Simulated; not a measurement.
## Bilayer T-MgI2: surface electronic structure

Wanted: the bands by layer, the work function or ionisation potential, and valence spectra of bilayer T-MgI2. Spin–orbit coupling is left out of the bands unless a step names it.

Program: an electronic-structure code. Level of theory: DFT, PBEsol, plane-wave PAW, default files, scalar-relativistic. Results are calculated unless marked as measured.

## (1) Starting point

The cell holds 6 atoms: 4 I and 2 Mg. Cell: a = 4.140 Å, b = 4.140 Å, c = 25.320 Å, α = 90.0°, β = 90.0°, γ = 120.0°. It derives from MgI2. How the cell was made: sheets cut from a layered crystal; 2 sheets; fields of 0 to 0.4 V/Å follow. Regions: L1, 1 atom (1 I); L2, 1 atom (1 Mg); L3, 1 atom (1 I); rest, 3 atoms (2 I and 1 Mg). Vacuum lies along c.

## (2) Relaxing the atoms

Levels and vacuum steps follow bond lengths, so the atoms are relaxed first. A dispersion term is on, which sets the spacing of the sheets.

The input, input.yaml:

```yaml
crystal:
  lattice:
    - [4.14, 0.0, 0.0]
    - [-2.07, 3.585345172, 0.0]
    - [0.0, 0.0, 25.32]
  atoms:
    - { symbol: I, position: [0.333333333, 0.666666667, 0.703791469] }
    - { symbol: Mg, position: [0.0, 0.0, 0.635860979] }
    - { symbol: I, position: [0.666666667, 0.333333333, 0.56793049] }
    - { symbol: I, position: [0.333333333, 0.666666667, 0.43206951] }
    - { symbol: Mg, position: [0.0, 0.0, 0.364139021] }
    - { symbol: I, position: [0.666666667, 0.333333333, 0.296208531] }
kpoints:
  mp_grid: { grid: [6, 6, 1] }
scf:
  occupations: { method: fermi_dirac, width: 0.02 }
  n_extra_bands: 8
hamiltonian:
  xc: pbesol
  pseudopotentials: { kind: paw }
  dispersion: d3bj
output:
  forces: true
  write_potential: true
  volumetric_format: []
relax:
  f_tol: 0.03
  max_steps: 45
```

The run is started by

```bash
dft run input.yaml --threads 4 --pin off --max-ram 11264MiB --backend cpu --events-out ev --progress --plain --runs-dir out
```

Numbers of over 12 decimals in the logs are rounded to 6 here.

What it wrote:

```text
scf.n_extra_bands = 8 over 44 filled bands (N_el = 88.0): the run solves 52 bands
Engine: dft, aarch64-unknown-linux-gnu
Pseudopotentials: kind: paw
Pseudopotential: I, paw, valence charge 17, recommended cutoff 420 eV (normal), I.paw
Pseudopotential: Mg, paw, valence charge 10, recommended cutoff 420 eV (normal), Mg.paw
Functional definition: PBEsol
  exchange = pbesol_x
  correlation = pbesol_c
Crystal: 6 atoms, lattice volume = 375.833 Å³
Basis set: ecut = 420 eV, 7225 PW (Γ), exchange–correlation on 60×60×360 points (8 copies of the dense FFT grid, shifted against one another)
Bands: 52, of which v1, the nominal top of the filled ones, is band 44 counted from 1 (43 counted from 0)
Symmetry: 12 space group operations
Space group: P-3m1 (ITA 164), of the structure as read, at distance tolerance 7.2e-5 Å
k-points: 7 of 36
Non-local potential: I, projectors of the file, l = 0: 2, l = 1: 2, l = 2: 2, l = 3: 2
Non-local potential: Mg, projectors of the file, l = 0: 3, l = 1: 2, l = 2: 1
PAW form: soft (Blöchl's): semilocal exchange-correlation on the pseudo side does not see the compensation charge
PAW frozen core: I, regenerated for the run's functional, and the local potential with it (the file was generated under x = pbe(κ = 0.804, μ = 0.219515), c = pbe(β = 0.066725))
PAW frozen core: Mg, regenerated for the run's functional, and the local potential with it (the file was generated under x = pbe(κ = 0.804, μ = 0.219515), c = pbe(β = 0.066725))
PAW one-centre angular grid: I, 590 points (default); XC on 64 Gauss nodes
PAW one-centre angular grid: Mg, 110 points (default); XC on 64 Gauss nodes
Initial density: superposition of atomic densities (neutral atoms: chi_scale 0, normalization atom), corrected by the library's trained network
Initial wavefunctions: pseudopotential atomic-orbital guess
Functional: x = pbesol(κ = 0.804, μ = 0.123457), c = pbesol(β = 0.046)
SCF iter   1: F=—  HF=-33561.015809 eV  |F-HF|=—  |Δ(HF+E_count)|=         —  Δρ=1.57e-3  dr2=1.09e-2  ethr=1.77e-3  ⟨swp⟩=17.6  Hψ=2027  notcnv=0  defer=1
preconditioner: auto → Resta (q_TF=auto, 2.142 Å⁻¹)  ε∞=2.3  [insulator: Δε(μ)=3.440 eV  Ē_g=9.675 eV  σ=0.020 eV  W_gap=1.00  n_scr=70 (ndim 8)  ℏωp=10.8 eV  f_vac=0.470  D(μ)=0.00/eV (n_scr^D=0)  ε∞_Penn≈2.3  vacuum switching on, ρ_ref=6.8e-3 e/Å³]
SCF iter   2: F=—  HF=-33561.016764 eV  |F-HF|=—  |Δ(HF+E_count)|=   9.55e-4  Δρ=8.61e-4  dr2=5.98e-3  ethr=1.24e-5  ⟨swp⟩=4.6  Hψ=920  notcnv=0  defer=18
SCF iter   3: F=—  HF=-33561.016164 eV  |F-HF|=—  |Δ(HF+E_count)|=   6.00e-4  Δρ=3.81e-4  dr2=6.64e-4  ethr=6.79e-6  ⟨swp⟩=3.4  Hψ=559  notcnv=0  defer=18
SCF iter   4: F=—  HF=-33561.016321 eV  |F-HF|=—  |Δ(HF+E_count)|=   1.57e-4  Δρ=1.27e-4  dr2=7.81e-5  ethr=7.55e-7  ⟨swp⟩=3.0  Hψ=652  notcnv=0  defer=18
iter 5 did not close the SCF: its close was put off for the readings that it lacked (scf_convergence_deferred on its scf_iter line)
SCF iter   5: F=-33561.016365 eV  HF=-33561.016367 eV  |F-HF|=2.11e-6  |Δ(HF+E_count)|=   4.61e-5  Δρ=3.13e-5  dr2=8.90e-6  ethr=8.87e-8  ⟨swp⟩=2.0  Hψ=431  notcnv=0  defer=18
SCF iter   6: F=-33561.016369 eV  HF=-33561.016369 eV  |F-HF|=3.55e-7  |Δ(HF+E_count)|=   2.14e-6  Δρ=8.96e-6  dr2=9.97e-7  ethr=1.01e-8  ⟨swp⟩=9.4  Hψ=2718  notcnv=0
SCF 1 converged in 6 iterations: F = -33561.016369 eV  dr2 = 9.97e-7
  greatest PAW one-centre occupation: 1.000 electrons in one spin orbital (limit 2), on the Mg atom at site 4 (counted from 0), in its partial waves of l = 0
relax step   1: F+E_penalty+E_count = -33561.01636890 eV  Δ(F+E_penalty+E_count) = +0.000e0 eV  max|allowed force component| = 3.268e-1 eV/Å  Δτ_max = 0.0000 Å  (6 SCF iters, dr2 threshold 2.25e-5 eV, accepted)
Initial density: handed on by an earlier stage of this run
Initial wavefunctions: those handed on with the density
iter 1 solved again at ethr=4.83e-5 eV; its pass at ethr=3.10e-3 eV (dr2=4.25e-2 eV) is discarded
SCF iter   1: F=—  HF=-33561.069810 eV  |F-HF|=—  |Δ(HF+E_count)|=         —  Δρ=3.55e-3  dr2=5.17e-2  ethr=4.83e-5  ⟨swp⟩=2.7  Hψ=1522  notcnv=0  defer=17
preconditioner: auto → Resta (q_TF=auto, 2.142 Å⁻¹)  ε∞=2.2  [insulator: Δε(μ)=3.608 eV  Ē_g=9.861 eV  σ=0.020 eV  W_gap=1.00  n_scr=70 (ndim 8)  ℏωp=10.8 eV  f_vac=0.485  D(μ)=0.00/eV (n_scr^D=0)  ε∞_Penn≈2.2  vacuum switching on, ρ_ref=7.1e-3 e/Å³]
SCF iter   2: F=—  HF=-33561.061603 eV  |F-HF|=—  |Δ(HF+E_count)|=   8.21e-3  Δρ=1.65e-3  dr2=7.63e-3  ethr=4.83e-5  ⟨swp⟩=3.9  Hψ=512  notcnv=0  defer=17
SCF iter   3: F=—  HF=-33561.061219 eV  |F-HF|=—  |Δ(HF+E_count)|=   3.84e-4  Δρ=6.51e-4  dr2=1.72e-3  ethr=8.68e-6  ⟨swp⟩=3.0  Hψ=458  notcnv=0  defer=17
SCF iter   4: F=—  HF=-33561.061226 eV  |F-HF|=—  |Δ(HF+E_count)|=   6.99e-6  Δρ=1.14e-4  dr2=1.85e-4  ethr=1.96e-6  ⟨swp⟩=2.0  Hψ=487  notcnv=0  defer=17
SCF iter   5: F=—  HF=-33561.061204 eV  |F-HF|=—  |Δ(HF+E_count)|=   2.20e-5  Δρ=5.75e-5  dr2=1.07e-5  ethr=2.10e-7  ⟨swp⟩=2.4  Hψ=516  notcnv=0  defer=17
SCF iter   6: F=-33561.061208 eV  HF=-33561.061208 eV  |F-HF|=4.44e-7  |Δ(HF+E_count)|=   4.41e-6  Δρ=1.02e-5  dr2=4.44e-7  ethr=7.58e-9  ⟨swp⟩=11.6  Hψ=2838  notcnv=0
SCF 2 converged in 6 iterations: F = -33561.061208 eV  dr2 = 4.44e-7
  Residual-converged pass: ⟨swp⟩=1.0  Hψ=392  notcnv=0  max |occ|·‖R‖ = 7.1e-9 eV (tolerance 1.0e-8 eV)  dr2=4.44e-7  dr2_onsite=2.54e-8  max |Δocc| = 0.0e0
relax step   2: F+E_penalty+E_count = -33561.06120842 eV  Δ(F+E_penalty+E_count) = -4.484e-2 eV  max|allowed force component| = 1.737e-1 eV/Å  Δτ_max = 0.1930 Å  (6 SCF iters, dr2 threshold 6.67e-6 eV, accepted)
SCF iter   1: F=—  HF=-33561.058731 eV  |F-HF|=—  |Δ(HF+E_count)|=         —  Δρ=4.24e-3  dr2=4.51e-2  ethr=1.07e-3  ⟨swp⟩=7.7  Hψ=1125  notcnv=0  defer=6
preconditioner: auto → Resta (q_TF=auto, 2.142 Å⁻¹)  ε∞=2.2  [insulator: Δε(μ)=3.593 eV  Ē_g=9.845 eV  σ=0.020 eV  W_gap=1.00  n_scr=70 (ndim 8)  ℏωp=10.8 eV  f_vac=0.493  D(μ)=0.00/eV (n_scr^D=0)  ε∞_Penn≈2.2  vacuum switching on, ρ_ref=7.0e-3 e/Å³]
SCF iter   2: F=—  HF=-33561.061206 eV  |F-HF|=—  |Δ(HF+E_count)|=   2.47e-3  Δρ=2.25e-3  dr2=1.22e-2  ethr=5.12e-5  ⟨swp⟩=3.1  Hψ=520  notcnv=0  defer=18
SCF iter   3: F=—  HF=-33561.063465 eV  |F-HF|=—  |Δ(HF+E_count)|=   2.26e-3  Δρ=6.73e-4  dr2=3.94e-3  ethr=1.39e-5  ⟨swp⟩=4.3  Hψ=726  notcnv=0  defer=18
SCF iter   4: F=—  HF=-33561.062973 eV  |F-HF|=—  |Δ(HF+E_count)|=   4.91e-4  Δρ=1.46e-4  dr2=1.43e-4  ethr=4.48e-6  ⟨swp⟩=2.7  Hψ=470  notcnv=0  defer=18
SCF iter   5: F=—  HF=-33561.062995 eV  |F-HF|=—  |Δ(HF+E_count)|=   2.14e-5  Δρ=7.00e-5  dr2=2.88e-5  ethr=1.62e-7  ⟨swp⟩=2.0  Hψ=443  notcnv=0  defer=18
SCF iter   6: F=-33561.062993 eV  HF=-33561.062993 eV  |F-HF|=2.83e-7  |Δ(HF+E_count)|=   1.41e-6  Δρ=2.56e-5  dr2=1.46e-6  ethr=2.14e-9  ⟨swp⟩=9.9  Hψ=2777  notcnv=0
SCF 3 converged in 6 iterations: F = -33561.062993 eV  dr2 = 1.46e-6
relax step   3: F+E_penalty+E_count = -33561.06299310 eV  Δ(F+E_penalty+E_count) = -1.785e-3 eV  max|allowed force component| = 1.507e-1 eV/Å  Δτ_max = 0.1942 Å  (6 SCF iters, dr2 threshold 1.89e-6 eV, accepted)
[...]
relax step   4: F+E_penalty+E_count = -33561.07366568 eV  Δ(F+E_penalty+E_count) = -1.067e-2 eV  max|allowed force component| = 1.498e-2 eV/Å  Δτ_max = 0.0715 Å  (4 SCF iters, dr2 threshold 6.42e-6 eV, accepted)
iter 1 solved again at ethr=5.18e-9 eV; its pass at ethr=3.10e-3 eV (dr2=4.56e-6 eV) is discarded
SCF iter   1: F=—  HF=-33561.073687 eV  |F-HF|=—  |Δ(HF+E_count)|=         —  Δρ=5.21e-5  dr2=4.56e-6  ethr=5.18e-9  ⟨swp⟩=1.0  Hψ=900  notcnv=0  defer=20
preconditioner: auto → Resta (q_TF=auto, 2.142 Å⁻¹)  ε∞=2.2  [insulator: Δε(μ)=3.612 eV  Ē_g=9.849 eV  σ=0.020 eV  W_gap=1.00  n_scr=70 (ndim 8)  ℏωp=10.8 eV  f_vac=0.489  D(μ)=0.00/eV (n_scr^D=0)  ε∞_Penn≈2.2  vacuum switching on, ρ_ref=7.0e-3 e/Å³]
SCF iter   2: F=—  HF=-33561.073666 eV  |F-HF|=—  |Δ(HF+E_count)|=   2.05e-5  Δρ=2.77e-5  dr2=1.10e-6  ethr=5.18e-9  ⟨swp⟩=2.0  Hψ=418  notcnv=0  defer=20
SCF iter   3: F=—  HF=-33561.073667 eV  |F-HF|=—  |Δ(HF+E_count)|=   5.71e-7  Δρ=7.17e-6  dr2=3.42e-7  ethr=1.25e-9  ⟨swp⟩=2.0  Hψ=428  notcnv=0  defer=20
SCF iter   4: F=-33561.073667 eV  HF=-33561.073667 eV  |F-HF|=8.73e-9  |Δ(HF+E_count)|=   3.04e-8  Δρ=1.42e-6  dr2=8.36e-9  ethr=1.14e-10  ⟨swp⟩=8.0  Hψ=2330  notcnv=0
SCF 5 converged in 4 iterations: F = -33561.073667 eV  dr2 = 8.36e-9
relax step   5: F+E_penalty+E_count = -33561.07366698 eV  Δ(F+E_penalty+E_count) = -1.298e-6 eV  max|allowed force component| = 1.543e-2 eV/Å  Δτ_max = 0.0000 Å  (4 SCF iters, accepted)
NSCF: frozen V_eff on 7 k-points
the band table was solved once a step of the walk had ended and its energy, with any forces and stress, was formed, with the checks that follow a solve (2060 applications of the Hamiltonian). They found nothing against the state; the energy, forces and stress were not computed again (output.eigenvalues in the input reference)
SCF converged after 4 iterations
Free energy (F): -33561.073667 eV
Harris-Foulkes:  -33561.073667 eV  (|F-HF|=8.73e-9)
Internal energy: -33561.073667 eV  (E = F + TS)
E sigma→0 (E₀):  -33561.073667 eV
Fermi energy:    1.480837 eV
--- Per-component energies (eV) ---
  E_band       = -2697.466490
  E_kinetic    = 910.275510
  E_local      = -63137.713418  (includes V_loc(G=0)·N_el)
  E_nonlocal   = -162.019073
  E_hartree    = 31003.482948
  E_xc         = -566.369621
  E_vxc        = -588.601666  (∫ρ·V_xc dr)
  E_paw        = -19511.274219  (= ΣΔE_a)
  E_vpaw       = -1726.375247  (= ΣTr[D̂ρ^β])
  E_aug_tail   = 0.000020  (compensation charges beyond the density's cutoff)
  E_ewald      = 17902.256548
  E_disp       = -1.478654  (pairwise vdW)
  E_core_change = 1.766293  (= ΣΔE_core)
  E_smearing   = -0.000000  (= −TS)
  E_closure    = -0.000000  (closes the sum)
  Σ components = -33561.073667   (vs F -33561.073667, Δ=0.00e0)
--- Forces (eV/Å), atoms counted from 1 ---
  atom   1  I      0.00000000     0.00000000     0.01543319
  atom   2  Mg    -0.00000000     0.00000000    -0.00067219
  atom   3  I      0.00000000    -0.00000000     0.01207381
  atom   4  I     -0.00000000     0.00000000    -0.01207381
  atom   5  Mg    -0.00000000     0.00000000     0.00067219
  atom   6  I      0.00000000    -0.00000000    -0.01543319
  max |Σ_I F_I| component: 2.24e-18 eV/Å
--- Band table (eV; the first three rows and the last of 7) ---
  k-point 0: bands = [... 40 lower, -0.4055, -0.4055, -0.3240, -0.3240, 3.6076, 4.1518, 4.4160, 4.5015, ... 4 higher]
  k-point 1: bands = [... 40 lower, -0.9194, -0.5182, -0.3803, -0.3733, 4.3425, 4.5007, 5.0873, 5.2609, ... 4 higher]
  k-point 2: bands = [... 40 lower, -0.9697, -0.7926, -0.6956, -0.5984, 3.6079, 3.8477, 4.8785, 5.2485, ... 4 higher]
  k-point 6: bands = [... 40 lower, -1.3819, -1.3819, -0.8420, -0.8420, 3.8073, 4.4855, 5.8102, 5.8102, ... 4 higher]
--- Relaxed structure (5 steps of the walk, 5 accepted, 0 SCFs on fresh bases) ---
  F+E_penalty+E_count = -33561.07366698 eV   max|allowed force component| = 1.543e-2 eV/Å
  atoms:
    - { symbol: I, position: [0.333333, 0.666667, 0.692854] }
    - { symbol: Mg, position: [-3.6743122773575694e-18, 0, 0.627744] }
    - { symbol: I, position: [0.666667, 0.333333, 0.562832] }
    - { symbol: I, position: [0.333333, 0.666667, 0.437168] }
    - { symbol: Mg, position: [3.67431227735757e-18, 0, 0.372256] }
    - { symbol: I, position: [0.666667, 0.333333, 0.307146] }
```

The job ended after 8.9 s (4 threads of Arm Neoverse V1, shared host; peak memory 0.82 GiB).

Relaxation path:

| step | energy less that of the first step (eV) | largest force component (eV/Å) |
| --- | --- | --- |
| 1 | 0.0000 | 0.3268 |
| 2 | -0.0448 | 0.1737 |
| 3 | -0.0466 | 0.1507 |
| 4 | -0.0573 | 0.0150 |
| 5 | -0.0573 | 0.0154 |

Forces are held to the 12 operations that the run works with; a distortion that breaks them can't arise in this run.

The atoms that moved most (Å):

| atom | dx | dy | dz | length |
| --- | --- | --- | --- | --- |
| I6 | 0.000 | 0.000 | 0.277 | 0.277 |
| I1 | 0.000 | 0.000 | -0.277 | 0.277 |
| Mg2 | 0.000 | 0.000 | -0.206 | 0.206 |
| Mg5 | 0.000 | 0.000 | 0.206 | 0.206 |
| I4 | 0.000 | 0.000 | 0.129 | 0.129 |
| I3 | 0.000 | 0.000 | -0.129 | 0.129 |

Final coordinates:

```xyz
6
Lattice="4.1400 0.0000 0.0000 -2.0700 3.5853 0.0000 0.0000 0.0000 25.3200" Properties=species:S:1:pos:R:3
I     0.0000    2.3902   17.5431
Mg    0.0000    0.0000   15.8945
I     2.0700    1.1951   14.2509
I     0.0000    2.3902   11.0691
Mg    0.0000    0.0000    9.4255
I     2.0700    1.1951    7.7769
```

Numbers from this step:

| Quantity | Value |
| --- | --- |
| free energy | -33561.0737 eV |
| Fermi energy | 1.481 eV |
| symmetry operations | 12 |
| gap on the k-mesh | 3.612 eV |
| ionisation potential, upper face | 6.406 eV |
| upper vacuum level less the lowest empty level (Kohn–Sham affinity) | 2.793 eV |
| ionisation potential, lower face | 6.406 eV |

The relaxation ends 9.5 meV an atom lower, with a largest force component of 0.015 eV/Å.

## (3) Bands by layer

This is the main run. States are solved along the surface zone's path and weighed by where they lie along the normal, since photoemission sees the top layers.

The input, input.yaml:

```yaml
crystal:
  lattice:
    - [4.1400000002, 0.0, 0.0]
    - [-2.0700000001, 3.5853451718, 0.0]
    - [0.0, 0.0, 25.32]
  atoms:
    - { symbol: I, position: [0.3333333333, 0.6666666667, 0.6928535987] }
    - { symbol: Mg, position: [0.0, 0.0, 0.6277440129] }
    - { symbol: I, position: [0.6666666667, 0.3333333333, 0.5628321556] }
    - { symbol: I, position: [0.3333333333, 0.6666666667, 0.4371678444] }
    - { symbol: Mg, position: [0.0, 0.0, 0.3722559871] }
    - { symbol: I, position: [0.6666666667, 0.3333333333, 0.3071464013] }
kpoints:
  mp_grid: { grid: [6, 6, 1] }
scf:
  occupations: { method: fermi_dirac, width: 0.02 }
  n_extra_bands: 12
hamiltonian:
  xc: pbesol
  pseudopotentials: { kind: paw }
output:
  forces: true
  write_potential: true
  volumetric_format: []
  dos:
    projected: true
    de: 0.05
    e_range: [-30, 12]
    method: { smearing: { sigma: 0.12, scheme: gaussian } }
  eigenstates:
    kpoints:
      - [0.33333333, 0.33333333, 0.0]
      - [0.31666667, 0.31666667, 0.0]
      - [0.3, 0.3, 0.0]
      - [0.28333333, 0.28333333, 0.0]
      - [0.26666667, 0.26666667, 0.0]
      - [0.25, 0.25, 0.0]
      # [... 40 more points ...]
      - [0.36666667, 0.26666667, 0.0]
      - [0.35, 0.3, 0.0]
    e_range: [-8.0, 6.0]
    unfold:
      supercell_matrix: [[1, 0, 0], [0, 1, 0], [0, 0, 1]]
      layers:
        axis: 3
        edges: [0.149169, 0.404712, 0.404812, 0.595188, 0.595288, 0.850831]
```

What it wrote:

```text
[...]
Crystal: 6 atoms, lattice volume = 375.833 Å³
Basis set: ecut = 420 eV, 7225 PW (Γ), exchange–correlation on 60×60×360 points (8 copies of the dense FFT grid, shifted against one another)
Bands: 56, of which v1, the nominal top of the filled ones, is band 44 counted from 1 (43 counted from 0)
Symmetry: 12 space group operations
[...]
k-points: 7 of 36
[...]
SCF iter   1: F=—  HF=-33559.597224 eV  |F-HF|=—  |Δ(HF+E_count)|=         —  Δρ=1.61e-3  dr2=1.39e-2  ethr=1.77e-3  ⟨swp⟩=14.9  Hψ=2246  notcnv=0  defer=3
[...]
SCF iter   8: F=-33559.595013 eV  HF=-33559.595013 eV  |F-HF|=7.44e-9  |Δ(HF+E_count)|=   3.93e-8  Δρ=5.66e-7  dr2=2.12e-9  ethr=3.20e-11  ⟨swp⟩=11.1  Hψ=2445  notcnv=0
SCF 1 converged in 8 iterations: F = -33559.595013 eV  dr2 = 2.12e-9
[...]
NSCF: frozen V_eff on 48 k-points
SCF converged after 8 iterations
an eigenvalue changed by more than its tolerance at an iteration that met the thresholds in force, so the SCF went on 1 time: the last check found none over its tolerance
Free energy (F): -33559.595013 eV
[...]
Internal energy: -33559.595013 eV  (E = F + TS)
E sigma→0 (E₀):  -33559.595013 eV
Fermi energy:    1.480848 eV
[...]
--- Forces (eV/Å), atoms counted from 1 ---
  atom   1  I      0.00000000     0.00000000     0.08319953
  atom   2  Mg     0.00000000     0.00000000     0.03772940
  atom   3  I      0.00000000    -0.00000000     0.04227472
  atom   4  I      0.00000000     0.00000000    -0.04227472
  atom   5  Mg    -0.00000000    -0.00000000    -0.03772940
  atom   6  I     -0.00000000    -0.00000000    -0.08319953
  max |Σ_I F_I| component: 1.16e-18 eV/Å
--- Band table (eV; the first three rows and the last of 7) ---
  k-point 0: bands = [... 40 lower, -0.4055, -0.4055, -0.3240, -0.3240, 3.6076, 4.1518, 4.4160, 4.5016, ... 8 higher]
  k-point 1: bands = [... 40 lower, -0.9194, -0.5182, -0.3803, -0.3733, 4.3425, 4.5007, 5.0873, 5.2609, ... 8 higher]
  k-point 2: bands = [... 40 lower, -0.9697, -0.7926, -0.6955, -0.5984, 3.6079, 3.8477, 4.8785, 5.2485, ... 8 higher]
  k-point 6: bands = [... 40 lower, -1.3819, -1.3819, -0.8420, -0.8420, 3.8073, 4.4855, 5.8102, 5.8102, ... 8 higher]
```

Elapsed: 15 s, on 4 threads; peak memory 1 GiB.

In the SCF lines HF is the Harris–Foulkes energy and dr2 the Hartree energy of the density residual, in eV; the loop may stop once dr2 is under the threshold and the program's other checks hold. Hψ counts applications of the Hamiltonian.

Numbers from this step:

- free energy: -33559.5950 eV
- zero of energy: valence-band maximum
- share of occupied states in no projected shell: 0.0146 of the occupied states in the window

(Part 1 of 3 ends here.)

[Logs are printed without paths, hosts, clocks, repeated set-up lines and the standing remarks that a program may print on its own settings, such as how far it seeks lower states.]

[Hosts, paths, dates, database ids (printed as entryN), source tags and the programs' standing remarks are cut or masked in the printed files.]

[Maps of the electrostatic potential energy from the program leave out the sawtooth potential of an applied field or a dipole correction, so their vacuum need not be flat; work functions include it.]
